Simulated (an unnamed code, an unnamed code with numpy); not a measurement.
# Carriers in TiO2, part 4 of 4

Wanted: the gap, valleys, effective masses and constant-relaxation-time transport of TiO2.

unnamed code; DFT PBEsol, scalar-relativistic, plane waves, PAW; PAW set soft_1.

So far. Step 2 (A first look on a coarse mesh): The cell starts stretched (-2.2 GPa), and the mesh shows a gap of 2.85 eV. Step 6 (Bands over the whole zone): The path shows an indirect gap of 2.39 eV (valence top at Z, conduction bottom at U). The least direct gap is 2.68 eV. The relaxed cell has a, b, c = 3.136, 5.679, 3.823 Å (conventional setting).

**9. Effective masses**

The curvature is taken from levels at small steps around each extremum, in 13 directions and at two step lengths.

Contents of input.yaml:

```yaml
crystal:
  lattice:
    - [3.1359913495, -5.6793721137, 0.0]
    - [3.1359913495, 5.6793721137, 0.0]
    - [0.0, 0.0, 3.8232371774]
  atoms:
    - { symbol: Ti, position: [0.75, 0.25, 1.2098512036] }
    - { symbol: Ti, position: [0.25, 0.25, 0.8903271109] }
    - { symbol: Ti, position: [0.25, 0.75, 1.2098512036] }
    - { symbol: Ti, position: [0.75, 0.75, 0.8903271109] }
    - { symbol: O, position: [0.6153417894, 0.8846582106, 0.1545354532] }
    - { symbol: O, position: [0.0, 0.0, 0.6573198688] }
    - { symbol: O, position: [0.75, 0.25, 0.6526819102] }
    - { symbol: O, position: [0.3846582106, 0.1153417894, 0.1545354532] }
    - { symbol: O, position: [0.25, 0.75, 0.6526819102] }
    - { symbol: O, position: [0.8846582106, 0.6153417894, 0.1545354532] }
    - { symbol: O, position: [0.1153417894, 0.3846582106, 0.1545354532] }
    - { symbol: O, position: [0.5, 0.5, 0.6573198688] }
kpoints:
  mp_grid: { grid: [4, 4, 6] }
hamiltonian:
  xc: pbesol
  pseudopotentials: { kind: paw, paw: { folder: soft_1 }, xc_functional: pbe }
scf:
  occupations: { method: gaussian, width: 0.01 }
  n_extra_bands: 18
output:
  eigenvalues: true
  eigenstates:
    kpoints:
      - [-0.5, -0.5, -0.5]
      - [-0.496007132, -0.496007132, -0.5]
      - [-0.507231201, -0.492768799, -0.5]
      - [-0.5, -0.5, -0.495132103]
      - [-0.502289847, -0.492063384, -0.5]
      - [-0.492063384, -0.502289847, -0.5]
      - [-0.497176616, -0.497176616, -0.496557877]
      - [-0.497176616, -0.497176616, -0.503442123]
      [... 257 more points cut here ...]
basis:
  ecutwfc: 600.0
checkpoint:
  read: start.run
  write: ck
  compress: false
  write_wavefunctions: false
  write_every: 100000
```

On the command line:

```sh
$ dft run input.yaml --threads 4 --pin off --max-ram 16384MiB --backend cpu --events-out ev --progress --plain --runs-dir out
```

Numbers of over 12 decimals in the logs are rounded to 6 here.

What it wrote:

```text
[...]
Crystal: 12 atoms, lattice volume = 136.187 Å³
Basis set: ecut = 600 eV, 4533 PW (Γ)
Bands: 66, of which v1, the nominal top of the filled ones, is band 48 counted from 1 (47 counted from 0)
Symmetry: 8 space group operations
[...]
k-points: 28 of 96 (time reversal used)
[...]
SCF iter   2: F=-14397.155542 eV  HF=-14397.155542 eV  |F-HF|=1.11e-8  |Δ(HF+E_count)|=   1.36e-7  Δρ=3.23e-6  dr2=1.30e-8  ethr=7.04e-12  ⟨swp⟩=5.9  Hψ=5544  notcnv=0
SCF 1 converged in 2 iterations: F = -14397.155542 eV  dr2 = 1.30e-8
[...]
SCF converged after 2 iterations
Free energy (F): -14397.155542 eV
[...]
Internal energy: -14397.155542 eV  (E = F + TS)
E sigma→0 (E₀):  -14397.155542 eV
Fermi energy:    8.706704 eV
[...]
--- Band table (eV; the first three rows and the last of 28) ---
  k-point 0: bands = [... 44 lower, 6.7979, 6.8714, 7.1412, 7.1840, 10.0207, 10.3576, 10.4449, 10.7403, ... 14 higher]
  k-point 1: bands = [... 44 lower, 6.5210, 6.7523, 6.9590, 7.2313, 10.0513, 10.3441, 10.6190, 10.7148, ... 14 higher]
  k-point 2: bands = [... 44 lower, 6.5624, 6.6183, 7.2816, 7.4189, 10.1367, 10.3165, 10.6930, 10.7865, ... 14 higher]
  k-point 27: bands = [... 44 lower, 6.4214, 6.5378, 6.7311, 6.9404, 9.9042, 10.6479, 10.6740, 10.8601, ... 14 higher]
```

Wall time 1.8 min (4 threads of Arm Neoverse V1, shared host); peak memory 2 GiB; 7.3 min of CPU time.

Numbers from this step:

```
gap                             : 2.395 eV
least direct gap at the extrema : 2.679 eV
```

Principal masses from central differences at 0.008 and 0.03 1/Å; none where several bands meet, where no mass tensor could be fitted or where the gap at the point is too small for a parabola. Band extrema:

```csv
band,point,k1,k2,k3,valleys in the zone,degeneracy,E - E_VBM (eV),direct gap there (eV),m1 (m_e),m2 (m_e),m3 (m_e),DOS mass of one valley (m_e),conductivity mass (m_e),non-parabolicity (1/eV)
conduction,U,-0.5,-0.5,-0.5,1,1,2.395,2.964,1.67,2.79,5.17,2.89,2.61,-
conduction,Γ,0,0,0,1,1,2.511,2.837,1.69,2.89,11.7,3.85,2.94,-
conduction,"(0.2,-0.52,0)",0.1997,0.4757,0,4,1,2.533,2.905,1.79,7.6,8.63,4.9,3.73,-
valence,Z,0,0,-0.5,1,1,0,2.679,0.982,2.12,2.97,1.84,1.64,-
valence,"(-0.56,0.44,0)",0.4351,0.435,0,2,1,-0.2989,2.846,0.506,2.39,2.72,1.49,1.09,-
```

Cartesian directions of the cell. Directional masses, by row:

```csv
band,point,branch from the edge,offset from the edge (eV),m along 100 (m_e),m along 010 (m_e),m along 001 (m_e),m along 110 (m_e),m along 101 (m_e),m along 011 (m_e),m along 111 (m_e)
conduction,U,1,0,2.79,1.67,5.16,2.09,3.63,2.52,2.61
conduction,Γ,1,0,1.69,2.87,11.8,2.15,2.95,4.63,2.94
conduction,"(0.2,-0.52,0)",1,0,1.93,6.46,7.61,4.74,3.08,6.98,5.41
valence,Z,1,0,2.12,0.982,2.97,1.34,2.48,1.48,1.64
valence,Z,2,0.0625,5.68,1.12,1.81,1.88,2.74,1.39,1.85
valence,"(-0.56,0.44,0)",1,0,2.73,2.37,0.505,2.53,0.856,0.839,1.09
```

The refined gap is 2.395 eV, within a few meV of the value on the ground-state mesh.

**10. Boltzmann transport at constant relaxation time**

The bands are interpolated by star functions and summed on a fine mesh. With rigid bands and one relaxation time τ, the Seebeck coefficient is free of τ and the conductivities scale with it.

This step: DFT PBEsol, scalar-relativistic, plane waves, PAW; PAW set soft_1 (unnamed code with numpy post-processing).

This step gave:

```yaml
hole_density_of_states_mass_at_300_k: 2.07 m_e, all valleys
electron_density_of_states_mass_at_300_k: 3.41 m_e, all valleys; rough where light
gap_used: 2.395 eV
```

Rigid bands, constant relaxation time; rows that the mesh does not resolve are left out. Transport, by row, the first 40 of 48 rows:

```csv
T (K),"doping (cm^-3, + holes)",mu - E_VBM (eV),S x (uV/K),S y (uV/K),S z (uV/K),sigma/tau x (1/(Ω m s)),sigma/tau y (1/(Ω m s)),sigma/tau z (1/(Ω m s)),kappa_e/tau x (W/(m K s)),kappa_e/tau y (W/(m K s)),kappa_e/tau z (W/(m K s)),S² sigma/tau x (W/(m K² s)),S² sigma/tau y (W/(m K² s)),S² sigma/tau z (W/(m K² s)),"R_H, B along z (cm³/C)",Lorenz number (1e-8 V²/K²),conductivity mass (m_e),minority/majority carriers,mean S with tau ~ 1/DOS (uV/K)
300,-1.00e21,2.474,-164.9,-115.5,-108.7,8.74e18,9.40e18,2.17e18,7.12e13,5.92e13,1.56e13,2.38e11,1.25e11,2.56e10,-0.00636,2.4,4.16,2.00e-43,-40.7
300,-3.00e20,2.424,-222.1,-181.6,-168.2,2.72e18,3.47e18,8.73e17,2.29e13,2.09e13,5.28e12,1.34e11,1.14e11,2.47e10,-0.0214,2.31,3.59,4.70e-42,-112.2
300,-1.00e20,2.388,-299.2,-261.6,-248.6,9.18e17,1.24e18,3.24e17,7.53e12,7.22e12,1.79e12,8.22e10,8.51e10,2.00e10,-0.0639,2.22,3.4,5.80e-41,-194.1
300,-3.00e19,2.353,-396.4,-359.6,-347.1,2.76e17,3.84e17,1.01e17,2.24e12,2.19e12,5.41e11,4.34e10,4.96e10,1.22e10,-0.213,2.18,3.33,7.30e-40,-292.4
300,-1.00e19,2.324,-489.1,-452.5,-440.3,9.21e16,1.29e17,3.40e16,7.43e11,7.31e11,1.80e11,2.20e10,2.64e10,6.60e9,-0.637,2.16,3.31,6.80e-39,-385.4
300,-3.00e18,2.293,-592.2,-555.7,-543.5,2.76e16,3.88e16,1.02e16,2.23e11,2.20e11,5.41e10,9.69e9,1.20e10,3.03e9,-2.12,2.16,3.31,7.60e-38,-488.6
300,-1.00e18,2.264,-686.6,-650.2,-638,9.21e15,1.29e16,3.42e15,7.41e10,7.32e10,1.80e10,4.34e9,5.47e9,1.39e9,-6.37,2.16,3.31,6.90e-37,-583.1
300,-1.00e17,2.205,-885,-848.5,-836.3,9.21e14,1.30e15,3.42e14,7.41e9,7.32e9,1.80e9,7.22e8,9.32e8,2.39e8,-63.7,2.15,3.3,6.90e-35,-781.4
300,1.00e17,0.1711,788.4,804.8,815.9,1.18e15,2.64e15,9.21e14,6.94e9,1.76e10,6.68e9,7.35e8,1.71e9,6.13e8,62.9,2.19,1.78,6.90e-35,721.9
300,1.00e18,0.1115,590.1,606.6,617.7,1.18e16,2.64e16,9.21e15,6.95e10,1.76e11,6.68e10,4.12e9,9.72e9,3.52e9,6.29,2.19,1.78,6.90e-37,523.6
300,3.00e18,0.0829,495.8,512.3,523.4,3.54e16,7.93e16,2.76e16,2.08e11,5.29e11,2.01e11,8.71e9,2.08e10,7.57e9,2.1,2.2,1.78,7.60e-38,429.3
300,1.00e19,0.051,393.1,409.8,421,1.18e17,2.64e17,9.22e16,6.96e11,1.76e12,6.69e11,1.82e10,4.43e10,1.63e10,0.629,2.2,1.78,6.60e-39,326.8
300,3.00e19,0.0205,301.4,318.7,330.2,3.50e17,7.90e17,2.77e17,2.09e12,5.30e12,2.01e12,3.18e10,8.02e10,3.02e10,0.21,2.21,1.79,6.80e-40,235.5
300,1.00e20,-0.0174,207.9,226.3,238.4,1.13e18,2.61e18,9.31e17,6.97e12,1.76e13,6.67e12,4.87e10,1.34e11,5.29e10,0.0629,2.23,1.81,4.70e-41,143.2
300,3.00e20,-0.0615,138.6,155.3,166.8,3.06e18,7.66e18,2.85e18,2.01e13,5.09e13,1.95e13,5.88e10,1.85e11,7.93e10,0.021,2.22,1.87,2.90e-42,80.2
300,1.00e21,-0.1306,86,92.2,98.6,8.53e18,2.39e19,9.63e18,5.88e13,1.59e14,6.45e13,6.30e10,2.03e11,9.36e10,0.00626,2.24,2.01,5.90e-44,47
600,-1.00e21,2.427,-250.3,-198.4,-217.4,8.54e18,6.87e18,1.73e18,8.93e13,6.67e13,2.40e13,5.35e11,2.70e11,8.17e10,-0.00566,1.75,4.93,1.20e-21,-148.7
600,-3.00e20,2.355,-345,-289.4,-301.8,2.59e18,2.29e18,5.76e17,2.90e13,2.20e13,7.78e12,3.08e11,1.92e11,5.25e10,-0.0196,1.8,4.65,1.50e-20,-228.8
600,-1.00e20,2.296,-436.2,-379.6,-390,8.66e17,7.90e17,2.00e17,9.94e12,7.57e12,2.66e12,1.65e11,1.14e11,3.04e10,-0.0594,1.81,4.56,1.50e-19,-316.4
600,-3.00e19,2.232,-538.6,-481.7,-491.3,2.60e17,2.40e17,6.08e16,3.01e12,2.30e12,8.04e11,7.54e10,5.58e10,1.47e10,-0.199,1.82,4.52,1.70e-18,-417.6
600,-1.00e19,2.175,-632.9,-575.9,-585.3,8.67e16,8.04e16,2.04e16,1.01e12,7.69e11,2.69e11,3.47e10,2.67e10,6.97e9,-0.597,1.82,4.51,1.50e-17,-511.5
600,-3.00e18,2.113,-736.5,-679.5,-688.8,2.60e16,2.42e16,6.11e15,3.02e11,2.31e11,8.06e10,1.41e10,1.12e10,2.90e9,-1.99,1.82,4.51,1.70e-16,-615
600,-1.00e18,2.056,-831.1,-774.1,-783.4,8.67e15,8.05e15,2.04e15,1.01e11,7.70e10,2.69e10,5.99e9,4.83e9,1.25e9,-5.97,1.82,4.5,1.50e-15,-709.6
600,-1.00e17,1.937,-1030,-972.5,-981.8,8.67e14,8.06e14,2.04e14,1.01e10,7.70e9,2.69e9,9.19e8,7.62e8,1.97e8,-59.7,1.82,4.5,1.50e-13,-908
600,1.00e17,0.4109,910.3,923.8,942,9.34e14,2.40e15,9.36e14,1.13e10,2.78e10,1.27e10,7.74e8,2.04e9,8.30e8,63.5,2.02,1.98,1.50e-13,832.7
600,1.00e18,0.2918,711.9,725.4,743.6,9.34e15,2.40e16,9.36e15,1.13e11,2.78e11,1.27e11,4.73e9,1.26e10,5.17e9,6.35,2.02,1.98,1.50e-15,634.4
600,3.00e18,0.2349,617.4,630.8,649,2.80e16,7.18e16,2.81e16,3.38e11,8.34e11,3.81e11,1.07e10,2.86e10,1.18e10,2.12,2.02,1.98,1.70e-16,539.8
600,1.00e19,0.1723,514,527.4,545.6,9.32e16,2.39e17,9.36e16,1.13e12,2.78e12,1.27e12,2.46e10,6.65e10,2.79e10,0.635,2.02,1.98,1.50e-17,436.6
600,3.00e19,0.1145,420.5,433.6,451.8,2.78e17,7.16e17,2.81e17,3.37e12,8.31e12,3.81e12,4.92e10,1.35e11,5.73e10,0.211,2.02,1.99,1.60e-18,343.4
600,1.00e20,0.049,320.5,332.8,350.8,9.12e17,2.37e18,9.37e17,1.11e13,2.74e13,1.27e13,9.37e10,2.63e11,1.15e11,0.0634,2.02,2,1.40e-19,244.5
600,3.00e20,-0.0164,235.5,245.3,263,2.62e18,6.99e18,2.81e18,3.24e13,8.02e13,3.78e13,1.46e11,4.21e11,1.95e11,0.0211,2.02,2.04,1.30e-20,162.6
600,1.00e21,-0.1039,156.1,159,177,7.93e18,2.21e19,9.30e18,9.97e13,2.51e14,1.27e14,1.93e11,5.58e11,2.92e11,0.00623,2.02,2.15,7.20e-22,90.9
900,-1.00e21,2.369,-282.6,-244.2,-284,8.33e18,5.65e18,1.63e18,1.00e14,7.15e13,3.21e13,6.65e11,3.37e11,1.32e11,-0.00511,1.45,5.42,3.50e-14,-217.6
900,-3.00e20,2.268,-384.8,-343,-379.5,2.51e18,1.79e18,5.07e17,3.07e13,2.23e13,9.96e12,3.72e11,2.11e11,7.30e10,-0.0176,1.46,5.28,4.30e-13,-308.2
900,-1.00e20,2.181,-478.8,-436.1,-471.4,8.38e17,6.07e17,1.71e17,1.03e13,7.53e12,3.36e12,1.92e11,1.15e11,3.80e10,-0.0533,1.46,5.23,4.00e-12,-398.9
900,-3.00e19,2.087,-582.3,-539.2,-574.2,2.52e17,1.83e17,5.16e16,3.11e12,2.27e12,1.01e12,8.53e10,5.33e10,1.70e10,-0.178,1.46,5.21,4.50e-11,-501.2
900,-1.00e19,2.001,-676.9,-633.7,-668.6,8.39e16,6.12e16,1.72e16,1.04e12,7.57e11,3.38e11,3.84e10,2.46e10,7.69e9,-0.536,1.46,5.21,4.10e-10,-595.4
900,-3.00e18,1.908,-780.7,-737.4,-772.2,2.52e16,1.84e16,5.16e15,3.11e11,2.27e11,1.01e11,1.53e10,9.99e9,3.08e9,-1.79,1.46,5.21,4.50e-9,-699
900,-1.00e18,1.823,-875.3,-832.1,-866.9,8.39e15,6.13e15,1.72e15,1.04e11,7.58e10,3.38e10,6.43e9,4.24e9,1.29e9,-5.36,1.46,5.21,4.10e-8,-793.7
900,-1.00e17,1.644,-1074,-1030,-1065,8.39e14,6.13e14,1.72e14,1.04e10,7.65e9,3.41e9,9.67e8,6.51e8,1.95e8,-53.6,1.47,5.21,4.10e-6,-992
```

Mean of the diagonal. The Seebeck coefficient by p-type doping:

```csv
p-type doping (cm^-3),300 K (μV/K),600 K (μV/K),900 K (μV/K)
1.0e17,803,925,993
1.0e18,605,727,795
3.0e18,510,632,700
1.0e19,408,529,596
3.0e19,317,435,502
1.0e20,224,335,400
3.0e20,154,248,308
1.0e21,92.3,164,215
```

The density of states has structure finer than the step of the table below, so its rows give means over 0.2 eV, whole bins alone (the curve runs from -1.5 to 3.88 eV). Peaks (eV: height): -1.14: 12.8, -0.76: 18.8, -0.52: 12.0, 2.56: 15.5, 3.32: 17.4, 3.46: 12.8, 3.74: 20.8.

The density of states by energy, zero at the valence-band maximum; means over each step:

```csv
energy (eV),density of states (states/eV/cell)
-1.4,9.51
-1.2,9.49
-1.0,9.19
-0.8,13.9
-0.6,8.78
-0.4,8.79
-0.2,2.86
0.0,0.350
0.2,0
0.4,0
0.6,0
0.8,0
1.0,0
1.2,0
1.4,0
1.6,0
1.8,0
2.0,0
2.2,0
2.4,0.719
2.6,7.66
2.8,5.94
3.0,9.52
3.2,11.6
3.4,13.0
3.6,10.7
```

Settings: bands on 8×8×12 points, 918 star functions (5 a point), sums on 48×48×70; no shift of the gap.

The thermal density-of-states mass of electrons, 3.4 mₑ, differs from 2.9 mₑ from the curvature and the valley count: higher valleys or non-parabolic bands add states within kT.

**11. Summary of results**

| Property | Result |
| --- | --- |
| gap | 2.395 eV, indirect |
| valence-band maximum | Z |
| conduction-band minimum | U |
| electron masses (mₑ) | 1.67, 2.79, 5.17 |
| hole masses (mₑ) | 0.982, 2.12, 2.97 |
| Seebeck coefficient at 300 K, n-type 1e19 cm⁻³ (x, y, z) | -489, -452, -440 µV/K |
| Seebeck coefficient at 300 K, p-type 1e19 cm⁻³ (x, y, z) | 393, 410, 421 µV/K |

What this shows: TiO2 has an indirect gap of 2.40 eV at this level, from Z to U, with conductivity masses of 2.6 mₑ (from the curvature) for electrons and 1.6 mₑ for holes. The thermal electron mass at 300 K is 3.3 mₑ, far from the curvature value, so the band is not a simple parabola over kT or further valleys take part. The conduction valley is strongly anisotropic: its heaviest mass is 3.1 times its lightest. A second conduction valley lies only 0.116 eV higher and fills at high doping or temperature. At 1e20 cm⁻³ and 300 K the power factor over τ is larger for holes, by a factor of 1.3; equal relaxation times are assumed, which favours heavy bands. Between 1e17 and 1e18 cm⁻³ the Seebeck coefficient of holes falls by 198 µV/K, the (k/e) ln 10 = 198 µV/K a decade of a non-degenerate gas. At 300 K and 1e18 cm⁻³ the holes give a Lorenz number of 2.19e-8 V²/K², against 1.86e-8 for one parabolic band: non-parabolic or further bands raise it, and so does an edge that the interpolation resolves poorly, so the value is rough. At 300 K and 1e18 cm⁻³ the electrons give a Lorenz number of 2.16e-8 V²/K², against 1.86e-8 for one parabolic band: non-parabolic or further bands raise it, and so does an edge that the interpolation resolves poorly, so the value is rough. Semilocal functionals usually give gaps that are too small, and light masses that are too light along with them. Principal masses come from a fit over all directions and scatter against single directions by up to about 15 % where the bands are not parabolic. The PAW files were made for PBE, whichever functional acts on the valence electrons.

[Launcher and loader lines and one remark on files are left out of these logs.]

[Logs are printed without paths, hosts, clocks, repeated set-up lines and the standing remarks that a program may print on its own settings, such as how far it seeks lower states.]

[Hosts, paths, dates, database ids (printed as entryN), source tags and the programs' standing remarks are cut or masked in the printed files.]
